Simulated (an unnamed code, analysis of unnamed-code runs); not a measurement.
# Pb_Ag under the (011) surface of Ag2S: energy against depth

How does the energy of Pb_Ag change with depth under the (011) face of Ag2S? Model: a cell of 48 host atoms with 1 Ag taken out and 1 Pb put in, a symmetric slab with vacuum.

Calculated with the unnamed code; plane-wave PAW DFT, PBE and LDA; a slab with vacuum, neutral defects.

## 1. The structure

The cell holds 48 atoms: 31 Ag, 1 Pb and 16 S. Cell: a = 8.722 Å, b = 10.745 Å, c = 23.000 Å, α = 90.0°, β = 90.0°, γ = 81.9°. It derives from Ag2S (space group P2_1/c), repeated 2×1×1. Vacuum lies along c. Nearest the centre at fractional (0.274, 0.836, 0.703): Pb13 at 0.00 Å, S42 at 2.43 Å, S18 at 2.44 Å, Ag10 at 3.00 Å, Ag25 at 3.05 Å, Ag1 at 3.12 Å, Ag34 at 3.27 Å, Ag37 at 4.36 Å.

Coordinates:

```xyz
48
Lattice="8.7223 0.0000 0.0000 1.5219 10.6368 0.0000 0.0000 0.0000 23.0000" Properties=species:S:1:pos:R:3
Ag    1.8306    7.3602   14.1618
Ag   -0.3127   -0.7920    9.3501
Ag    4.3865    2.5115    8.7905
Ag    3.6072   10.4616   11.2178
Ag    0.6053    5.1886    8.0097
Ag    0.6903    1.8097   12.8813
Ag    3.1200    2.2378   14.5608
Ag    1.0280    8.9308    6.4524
Ag    2.4661    7.3695    8.4899
Ag    4.3168    0.1718   16.9174
Ag    6.9345    3.0233   16.6827
Ag    5.4283    8.2845   10.3449
Pb    3.6618    8.8894   16.1734
Ag    2.2698    3.9283   10.3500
Ag    1.5735    0.3077    7.2380
Ag    3.9744    5.7473   12.8736
S    -0.1282    3.8194    9.7970
S     5.8197    8.4375   17.2296
S     4.5542    2.5094   16.5763
S     2.9853    8.2032   10.6899
S     6.3383    5.9595   13.2216
S     3.7125    0.2655    8.2967
S     1.5718    6.5887    6.2852
S     3.0224    1.8637   12.1096
Ag    5.9994    7.1858   15.1994
Ag    4.9286    0.3255   11.2821
Ag    8.2765    2.1189    8.1980
Ag    9.8531    9.6033   12.4793
Ag    3.9695    6.6592    6.1202
Ag    5.8008    1.3352   14.7384
Ag    7.0643    3.6955   13.7304
Ag    5.5803    8.9095    7.0013
Ag    5.6733    5.6316    8.1792
Ag    9.2715    1.0992   15.8878
Ag    9.7138    4.2519   14.8318
Ag    7.7452    7.6521    8.3659
Ag    8.0197    9.0176   16.2135
Ag    6.3385    2.9840   10.9894
Ag    6.0122    0.3616    7.4328
Ag    8.4348    6.9971   12.0936
S     4.6800    4.5345   10.0188
S    10.2065    9.4620   15.2608
S     9.2885    3.2428   16.9180
S     7.8372    8.8738   10.5577
S    10.2870    5.3967   12.8192
S     8.1014    0.6920    6.2403
S     6.3975    6.8048    6.1958
S     7.0377    1.2649   12.6575
```

The cell's shortest repeat is 8.7 Å.

## 2. The clean slab

The slab is cut stoichiometric, symmetric and without a dipole, at the in-plane lattice of the database's bulk structure, and all its atoms relax. Miller indices refer to pymatgen's conventional standard cell, whose axes can be ordered otherwise than in the space-group symbol.

slab/input.yaml

```yaml
crystal:
  lattice:
    - [4.361136, 0.0, 0.0]
    - [1.521925, 10.636779, 0.0]
    - [0.0, 0.0, 23.0]
  atoms:
    - { symbol: Ag, position: [0.1011395, 0.5926199, 0.6653025] }
    - { symbol: Ag, position: [0.2701242, 0.1083875, 0.4341832] }
    - { symbol: Ag, position: [0.8849521, 0.3127747, 0.3346975] }
    - { symbol: Ag, position: [0.7159673, 0.7970071, 0.5658168] }
    - { symbol: Ag, position: [0.3215261, 0.5324901, 0.3266883] }
    - { symbol: Ag, position: [0.1525413, 0.0167225, 0.5578076] }
    - { symbol: Ag, position: [0.2129888, 0.3055422, 0.5698905] }
    - { symbol: Ag, position: [0.3819735, 0.8213097, 0.3387712] }
    - { symbol: Ag, position: [0.7731028, 0.5998524, 0.4301095] }
    - { symbol: Ag, position: [0.604118, 0.0840848, 0.6612288] }
    - { symbol: Ag, position: [0.6645655, 0.3729045, 0.6733117] }
    - { symbol: Ag, position: [0.8335502, 0.8886721, 0.4421924] }
    - { symbol: Ag, position: [0.5487945, 0.8140131, 0.6997014] }
    - { symbol: Ag, position: [0.7177792, 0.3297807, 0.4685821] }
    - { symbol: Ag, position: [0.4372971, 0.0913814, 0.3002986] }
    - { symbol: Ag, position: [0.2683123, 0.5756139, 0.5314179] }
    - { symbol: S, position: [0.155938, 0.4105862, 0.412823] }
    - { symbol: S, position: [0.9869532, 0.8948187, 0.6439423] }
    - { symbol: S, position: [0.2411513, 0.2498477, 0.7089048] }
    - { symbol: S, position: [0.4101361, 0.7656153, 0.4777855] }
    - { symbol: S, position: [0.8301536, 0.4948083, 0.587177] }
    - { symbol: S, position: [0.9991383, 0.0105759, 0.3560577] }
    - { symbol: S, position: [0.7449402, 0.6555468, 0.2910952] }
    - { symbol: S, position: [0.5759555, 0.1397792, 0.5222145] }
basis:
  ecutwfc: 420
  xc_grid: 2
hamiltonian:
  xc: pbe
  pseudopotentials: { kind: paw, paw: { folder: soft_1 } }
kpoints:
  mp_grid: { grid: [4, 2, 1] }
scf:
  occupations: { method: fermi_dirac, width: 0.01 }
  max_iter: 80
relax:
  f_tol: 0.01
  max_steps: 100
  random_displacement: { amplitude: 0.03, seed: 3293 }
output:
  forces: true
  eigenvalues: true
```

Command:

```bash
dft run input.yaml --threads 32 --pin off --max-ram 84787MiB --backend cuda --events-out ev --progress --plain --runs-dir out --max-vram 78GiB
```

Numbers of over 12 decimals in the logs are rounded to 6 here.

Output:

```text
[... repeated set-up lines and file paths are left out, and long positions are rounded to six places ...]
[...]
Engine: dft, aarch64-unknown-linux-gnu
[...]
Pseudopotential: Ag, paw, valence charge 19, recommended cutoff 420 eV (normal), soft_1/Ag.paw
Pseudopotential: S, paw, valence charge 6, recommended cutoff 420 eV (normal), soft_1/S.paw
Functional definition: PBE
[...]
Crystal: 24 atoms, lattice volume = 1066.934 Å³
Basis set: ecut = 420 eV, 20875 PW (Γ), exchange–correlation on 60×144×320 points (8 copies of the dense FFT grid, shifted against one another)
Bands: 212, of which v1, the nominal top of the filled ones, is band 176 counted from 1 (175 counted from 0)
[...]
k-points: 6 of 8 (time reversal used)
[...]
Functional: x = pbe(κ = 0.804, μ = 0.219515), c = pbe(β = 0.066725)
[...]
SCF 2 converged in 6 iterations: F = -128663.270712 eV  dr2 = 9.21e-6
[...]
SCF 8 converged in 8 iterations: F = -128664.298143 eV  dr2 = 2.68e-7
[...]
relax step   9: F+E_penalty+E_count = -128664.39914071 eV  Δ(F+E_penalty+E_count) = -1.010e-1 eV  max|allowed force component| = 1.536e-1 eV/Å  Δτ_max = 0.1953 Å  (9 SCF iters, dr2 threshold 1.99e-6 e [...]
[...]
relax step  12: F+E_penalty+E_count = -128664.71474592 eV  Δ(F+E_penalty+E_count) = -9.555e-2 eV  max|allowed force component| = 1.204e-1 eV/Å  Δτ_max = 0.1946 Å  (6 SCF iters, dr2 threshold 1.00e-4 e [...]
[...]
relax step  21: F+E_penalty+E_count = -128664.91886974 eV  Δ(F+E_penalty+E_count) = -4.135e-4 eV  max|allowed force component| = 3.197e-3 eV/Å  Δτ_max = 0.0142 Å  (6 SCF iters, accepted)
[...]
SCF converged after 7 iterations
[...]
--- Relaxed structure (22 steps of the walk, 22 accepted, 0 SCFs on fresh bases) ---
[...]
```

The job ended after 19 s (1 × NVIDIA GB200 with 32 threads of Arm Neoverse V2, shared host; peak memory 1.2 GiB; 86 s of CPU time).

The steps of the relaxation:

```csv
step,energy less that of the first step (eV),largest force component (eV/Å)
1,0.0000,0.7207
2,-0.6517,0.4909
3,-1.0569,0.2031
4,-1.3013,0.1287
5,-1.4045,0.1769
6,-1.4865,0.1297
7,-1.5795,0.1341
8,-1.6791,0.0774
9,-1.7801,0.1536
10,-1.8995,0.3217
11,-2.0001,0.4022
12,-2.0957,0.1204
13,-2.1629,0.1323
14,-2.1966,0.0910
15,-2.2164,0.0589
16,-2.2463,0.1114
17,-2.2724,0.0894
18,-2.2789,0.1326
19,-2.2967,0.0415
20,-2.2994,0.0137
21,-2.2998,0.0032
22,-2.3000,0.0023
```

The atoms that moved most (Å, from the sites as typed, ahead of the random displacement, the mean shift of all atoms taken out):

```csv
atom,dx,dy,dz,length
Ag9,-1.118,0.103,-0.951,1.472
Ag7,1.117,-0.103,0.951,1.471
Ag1,-0.301,1.060,-0.956,1.459
Ag3,0.303,-1.060,0.956,1.459
Ag2,-0.322,-1.174,0.633,1.372
Ag4,0.323,1.172,-0.632,1.370
S23,-1.146,-0.548,-0.410,1.335
S19,1.145,0.548,0.409,1.334
```

Final coordinates:

```xyz
24
Lattice="4.3611 0.0000 0.0000 1.5219 10.6368 0.0000 0.0000 0.0000 23.0000" Properties=species:S:1:pos:R:3
Ag    1.0478    7.3649   14.3479
Ag    1.0275   -0.0200   10.6211
Ag    4.6444    2.2683    8.6565
Ag    4.6645    9.6504   12.3844
Ag    0.9647    5.7799    7.1972
Ag    0.3339    1.3982   13.1460
Ag    2.5174    3.1476   14.0604
Ag    2.4304    8.5543    7.0426
Ag    3.1727    6.4847    8.9437
Ag    3.2606    1.0788   15.9617
Ag    4.7253    3.8522   15.8075
Ag    5.3564    8.2339    9.8579
Ag    3.4174    9.0921   15.5492
Ag    2.7112    3.7846   10.4287
Ag    2.2746    0.5403    7.4557
Ag    2.9799    5.8470   12.5759
S     0.5322    4.4682    9.4616
S     5.6152    9.7257   14.8614
S     2.5834    3.2069   16.7165
S     3.1989    7.9540   11.0668
S     5.1588    5.1649   13.5435
S     4.4380   -0.0926    8.1435
S     3.1064    6.4256    6.2879
S     2.4916    1.6783   11.9379
```

With the common shift taken out, atoms move by up to 1.47 Å from the bulk-cut sites, and by up to 0.96 Å along the normal.

On a dense mesh the slab's energy differs by 3 meV an atom, so the sampling is kept; the layers are compared at one sampling, where most of this error should cancel, which was not tested.

## 3. Does the supercell reconstruct?

The clean supercell is relaxed from displaced atoms, since a reconstruction that only the larger cell allows would otherwise be counted to the defect.

pristine.relax/input.yaml

```yaml
crystal:
  lattice:
    - [8.722272, 0.0, 0.0]
    - [1.521925, 10.636779, 0.0]
    - [0.0, 0.0, 23.0]
  atoms:
    - { symbol: Ag, position: [-0.00067981, 0.69239576, 0.62382348] }
    - { symbol: Ag, position: [0.11812464, -0.00188154, 0.46178898] }
    - { symbol: Ag, position: [0.49526384, 0.2132472, 0.3763715] }
    - { symbol: Ag, position: [0.37647741, 0.90726908, 0.53845329] }
[... 38 atom lines left out ...]
    - { symbol: S, position: [0.74357942, 0.30149493, 0.72680355] }
    - { symbol: S, position: [0.73626844, 0.74777817, 0.48116384] }
    - { symbol: S, position: [1.00672534, 0.48556925, 0.58884805] }
    - { symbol: S, position: [1.01032672, -0.00870312, 0.35406633] }
    - { symbol: S, position: [0.75073661, 0.60409136, 0.2733879] }
    - { symbol: S, position: [0.75813032, 0.15778097, 0.51903734] }
basis:
  ecutwfc: 420
  xc_grid: 2
hamiltonian:
  xc: pbe
  pseudopotentials: { kind: paw, paw: { folder: soft_1 } }
kpoints:
  mp_grid: { grid: [2, 2, 1] }
scf:
  occupations: { method: fermi_dirac, width: 0.01 }
  max_iter: 100
output:
  forces: true
relax:
  f_tol: 0.015
  max_steps: 80
  random_displacement: { amplitude: 0.05, seed: 3302 }
```

Output:

```text
[...]
Crystal: 48 atoms, lattice volume = 2133.868 Å³
Basis set: ecut = 420 eV, 41711 PW (Γ), exchange–correlation on 120×144×320 points (8 copies of the dense FFT grid, shifted against one another)
Bands: 423, of which v1, the nominal top of the filled ones, is band 352 counted from 1 (351 counted from 0)
[...]
k-points: 4
[...]
SCF 2 converged in 6 iterations: F = -257329.794574 eV  dr2 = 3.63e-6
[...]
SCF 5 converged in 7 iterations: F = -257329.986746 eV  dr2 = 1.22e-6
relax step   5: F+E_penalty+E_count = -257329.98674589 eV  Δ(F+E_penalty+E_count) = -5.338e-2 eV  max|allowed force component| = 2.501e-1 eV/Å  Δτ_max = 0.1928 Å  (7 SCF iters, dr2 threshold 1.61e-6 e [...]
[...]
relax step  14: F+E_penalty+E_count = -257330.87320948 eV  Δ(F+E_penalty+E_count) = -8.058e-2 eV  max|allowed force component| = 1.502e-1 eV/Å  Δτ_max = 0.1963 Å  (6 SCF iters, dr2 threshold 9.84e-6 e [...]
[...]
relax step  50: F+E_penalty+E_count = -257333.01171125 eV  Δ(F+E_penalty+E_count) = -2.347e-3 eV  max|allowed force component| = 1.474e-2 eV/Å  Δτ_max = 0.0467 Å  (8 SCF iters, accepted)
[...]
--- Relaxed structure (53 steps of the walk, 52 accepted, 0 SCFs on fresh bases) ---
[...]
```

It took 57 s on 1 × NVIDIA GB200 with 32 threads; peak memory 1.6 GiB; 3.8 min of CPU time.

Atoms end at most 2.70 Å from the small cell's positions: the larger cell lets the slab distort, and the defects are built on the new structure.

## 4. The defect, layer by layer

Each layer's defect is relaxed from random displacements. Layer 1 is shown in full.

layer1_M1.relax/input.yaml

```yaml
crystal:
  lattice:
    - [8.722272, 0.0, 0.0]
    - [1.521925, 10.636779, 0.0]
    - [0.0, 0.0, 23.0]
  atoms:
    - { symbol: Ag, position: [0.08913564, 0.69195368, 0.61572832] }
    - { symbol: Ag, position: [-0.0228552, -0.07446308, 0.40652729] }
    - { symbol: Ag, position: [0.46171382, 0.23611695, 0.38219691] }
    - { symbol: Ag, position: [0.24194276, 0.98353237, 0.48772865] }
    - { symbol: Ag, position: [-0.01572061, 0.48779847, 0.34824948] }
    - { symbol: Ag, position: [0.04945822, 0.17013469, 0.56005698] }
    - { symbol: Ag, position: [0.32099488, 0.21038615, 0.63307716] }
    - { symbol: Ag, position: [-0.02864175, 0.83961939, 0.28053797] }
    - { symbol: Ag, position: [0.16185087, 0.69283288, 0.36912479] }
    - { symbol: Ag, position: [0.49209905, 0.01614897, 0.73553853] }
    - { symbol: Ag, position: [0.74543749, 0.28423328, 0.72533556] }
    - { symbol: Ag, position: [0.48644464, 0.77885373, 0.44977731] }
    - { symbol: Pb, position: [0.27399439, 0.83572423, 0.70319312] }
    - { symbol: Ag, position: [0.19579011, 0.36930907, 0.44999933] }
    - { symbol: Ag, position: [0.17534845, 0.02892427, 0.31469629] }
    - { symbol: Ag, position: [0.36137972, 0.54031903, 0.55972077] }
    - { symbol: S, position: [-0.07734642, 0.35907399, 0.42595513] }
    - { symbol: S, position: [0.52881224, 0.7932374, 0.74911241] }
    - { symbol: S, position: [0.48096955, 0.23591963, 0.72070824] }
    - { symbol: S, position: [0.2076942, 0.77120747, 0.46477817] }
    - { symbol: S, position: [0.62892382, 0.56026861, 0.57485291] }
    - { symbol: S, position: [0.42127964, 0.02496456, 0.36072582] }
    - { symbol: S, position: [0.0721199, 0.61942603, 0.27326834] }
    - { symbol: S, position: [0.31593835, 0.17521215, 0.52650446] }
    - { symbol: Ag, position: [0.56994816, 0.67555764, 0.66084454] }
    - { symbol: Ag, position: [0.55971462, 0.03060064, 0.4905248] }
    - { symbol: Ag, position: [0.9141291, 0.1992014, 0.35643492] }
    - { symbol: Ag, position: [0.97211885, 0.90283831, 0.54257807] }
    - { symbol: Ag, position: [0.34586137, 0.62605829, 0.26609352] }
    - { symbol: Ag, position: [0.64315519, 0.12552496, 0.64080052] }
    - { symbol: Ag, position: [0.74929552, 0.34742969, 0.5969718] }
    - { symbol: Ag, position: [0.49362498, 0.83761063, 0.30440544] }
    - { symbol: Ag, position: [0.55806059, 0.52944317, 0.35561846] }
    - { symbol: Ag, position: [1.04493354, 0.10334095, 0.69077207] }
    - { symbol: Ag, position: [1.04393511, 0.39973234, 0.64486233] }
    - { symbol: Ag, position: [0.76245145, 0.71939672, 0.36373572] }
    - { symbol: Ag, position: [0.77152075, 0.84777304, 0.70493498] }
    - { symbol: Ag, position: [0.67775103, 0.28053964, 0.4778012] }
    - { symbol: Ag, position: [0.68335683, 0.03399327, 0.32316439] }
    - { symbol: Ag, position: [0.85225629, 0.65781876, 0.52581074] }
    - { symbol: S, position: [0.46217565, 0.42630301, 0.43559791] }
    - { symbol: S, position: [1.0149472, 0.88955239, 0.66351389] }
    - { symbol: S, position: [1.01172164, 0.30486648, 0.73556735] }
    - { symbol: S, position: [0.75296273, 0.83425364, 0.45903067] }
    - { symbol: S, position: [1.09086089, 0.50736258, 0.55735545] }
    - { symbol: S, position: [0.9174652, 0.06505488, 0.27131926] }
    - { symbol: S, position: [0.62184001, 0.63974408, 0.26938089] }
    - { symbol: S, position: [0.78611165, 0.1189215, 0.5503247] }
basis:
  ecutwfc: 420
  xc_grid: 2
hamiltonian:
  xc: pbe
  pseudopotentials: { kind: paw, paw: { folder: soft_1 } }
kpoints:
  mp_grid: { grid: [2, 2, 1] }
magnetization:
  spin_polarized: true
  initial_magnetization: 1
  spin_locking: { lock_magnetization: hard }
scf:
  occupations: { method: fermi_dirac, width: 0.01 }
  max_iter: 100
output:
  forces: true
relax:
  f_tol: 0.03
  max_steps: 90
  random_displacement: { amplitude: 0.05, seed: 3294 }
```

Output:

```text
[...]
Crystal: 48 atoms, lattice volume = 2133.868 Å³
Basis set: ecut = 420 eV, 41711 PW (Γ), exchange–correlation on 120×144×320 points (8 copies of the dense FFT grid, shifted against one another)
Bands: 420, of which v1, the nominal top of the filled ones, is band 350 counted from 1 (349 counted from 0)
[...]
k-points: 4
[...]
spin=Collinear: LDOS preconditioning applied to the charge; magnetization (m = ρ↑ − ρ↓) channel mixes plain (no charge-response kernel on spin).
[...]
SCF 1 converged in 18 iterations: F = -261648.089981 eV  dr2 = 1.39e-5
[...]
relax step   1: F+E_penalty+E_count = -261648.08998081 eV  Δ(F+E_penalty+E_count) = +0.000e0 eV  max|allowed force component| = 4.183e0 eV/Å  Δτ_max = 0.0000 Å  (18 SCF iters, dr2 threshold 2.25e-5 eV [...]
[...]
relax step   3: F+E_penalty+E_count = -261649.99215870 eV  Δ(F+E_penalty+E_count) = -5.322e-1 eV  max|allowed force component| = 4.343e-1 eV/Å  Δτ_max = 0.1940 Å  (10 SCF iters, dr2 threshold 1.00e-4  [...]
[...]
SCF 6 converged in 9 iterations: F = -261650.293004 eV  dr2 = 1.97e-7
[...]
SCF 10 converged in 12 iterations: F = -261650.545144 eV  dr2 = 2.54e-6
[...]
SCF 24 converged in 4 iterations: F = -261650.768298 eV  dr2 = 5.00e-8
[...]
SCF 26 converged in 10 iterations: F = -261650.773463 eV  dr2 = 4.78e-8
[...]
--- Relaxed structure (26 steps of the walk, 26 accepted, 0 SCFs on fresh bases) ---
[...]
```

Run time: 67 s. Hardware: 1 × NVIDIA GB200 with 32 threads; peak memory 1.9 GiB; 6 min of CPU time.

Step by step (22 of 26):

```csv
step,energy less that of the first step (eV),largest force component (eV/Å)
1,0.0000,4.1826
2,-1.3700,1.5717
3,-1.9022,0.4343
5,-2.1484,0.1152
6,-2.2030,0.1395
7,-2.2601,0.2487
8,-2.3257,0.2327
9,-2.4006,0.1658
11,-2.4990,0.1109
12,-2.5233,0.1147
13,-2.5629,0.1006
14,-2.5898,0.1304
15,-2.6177,0.1288
16,-2.6404,0.0684
18,-2.6610,0.0595
19,-2.6659,0.0268
20,-2.6659,0.0269
21,-2.6707,0.0438
22,-2.6760,0.0363
24,-2.6783,0.0218
25,-2.6808,0.0223
26,-2.6835,0.0228
```

The atoms that moved most (Å, from the sites as typed, ahead of the random displacement, the mean shift of all atoms taken out):

```csv
atom,dx,dy,dz,length
Pb13,-0.067,-1.819,0.777,1.979
S42,0.456,-0.389,0.821,1.016
Ag37,0.345,-0.428,0.355,0.654
S43,0.322,-0.108,-0.277,0.438
Ag7,-0.157,0.000,0.380,0.411
Ag10,0.331,-0.210,0.043,0.395
Ag39,-0.165,0.196,-0.281,0.380
S45,-0.103,0.346,-0.110,0.377
```

Neighbours of Pb13 at the end:

```csv
atom,distance (Å)
S42,2.740
S18,2.791
Ag25,3.094
Ag1,3.368
Ag16,4.228
Ag37,4.252
Ag35,4.361
Ag10,4.368
```

All relaxations:

```csv
layer,depth (Å),moment (μB),outcome,structures computed,largest displacement from the input (Å),time
1,1.06,1,converged,26,1.98,67 s
2,0.55,1,converged,15,1.38,28 s
3,3.50,1,converged,36,1.86,72 s
4,5.14,1,converged,39,2.08,76 s
```

The relaxation ends 56 meV an atom lower than the displaced start, with a largest force component of 0.023 eV/Å.

(Continued in part 2 of 2.)

[Logs are printed without paths, hosts, clocks, repeated set-up lines and the standing remarks that a program may print on its own settings, such as how far it seeks lower states.]

[Hosts, paths, dates, database ids (printed as entryN), source tags and the programs' standing remarks are cut or masked in the printed files.]

[Maps of the electrostatic potential energy from the unnamed code leave out the sawtooth potential of an applied field or a dipole correction, so their vacuum need not be flat.]
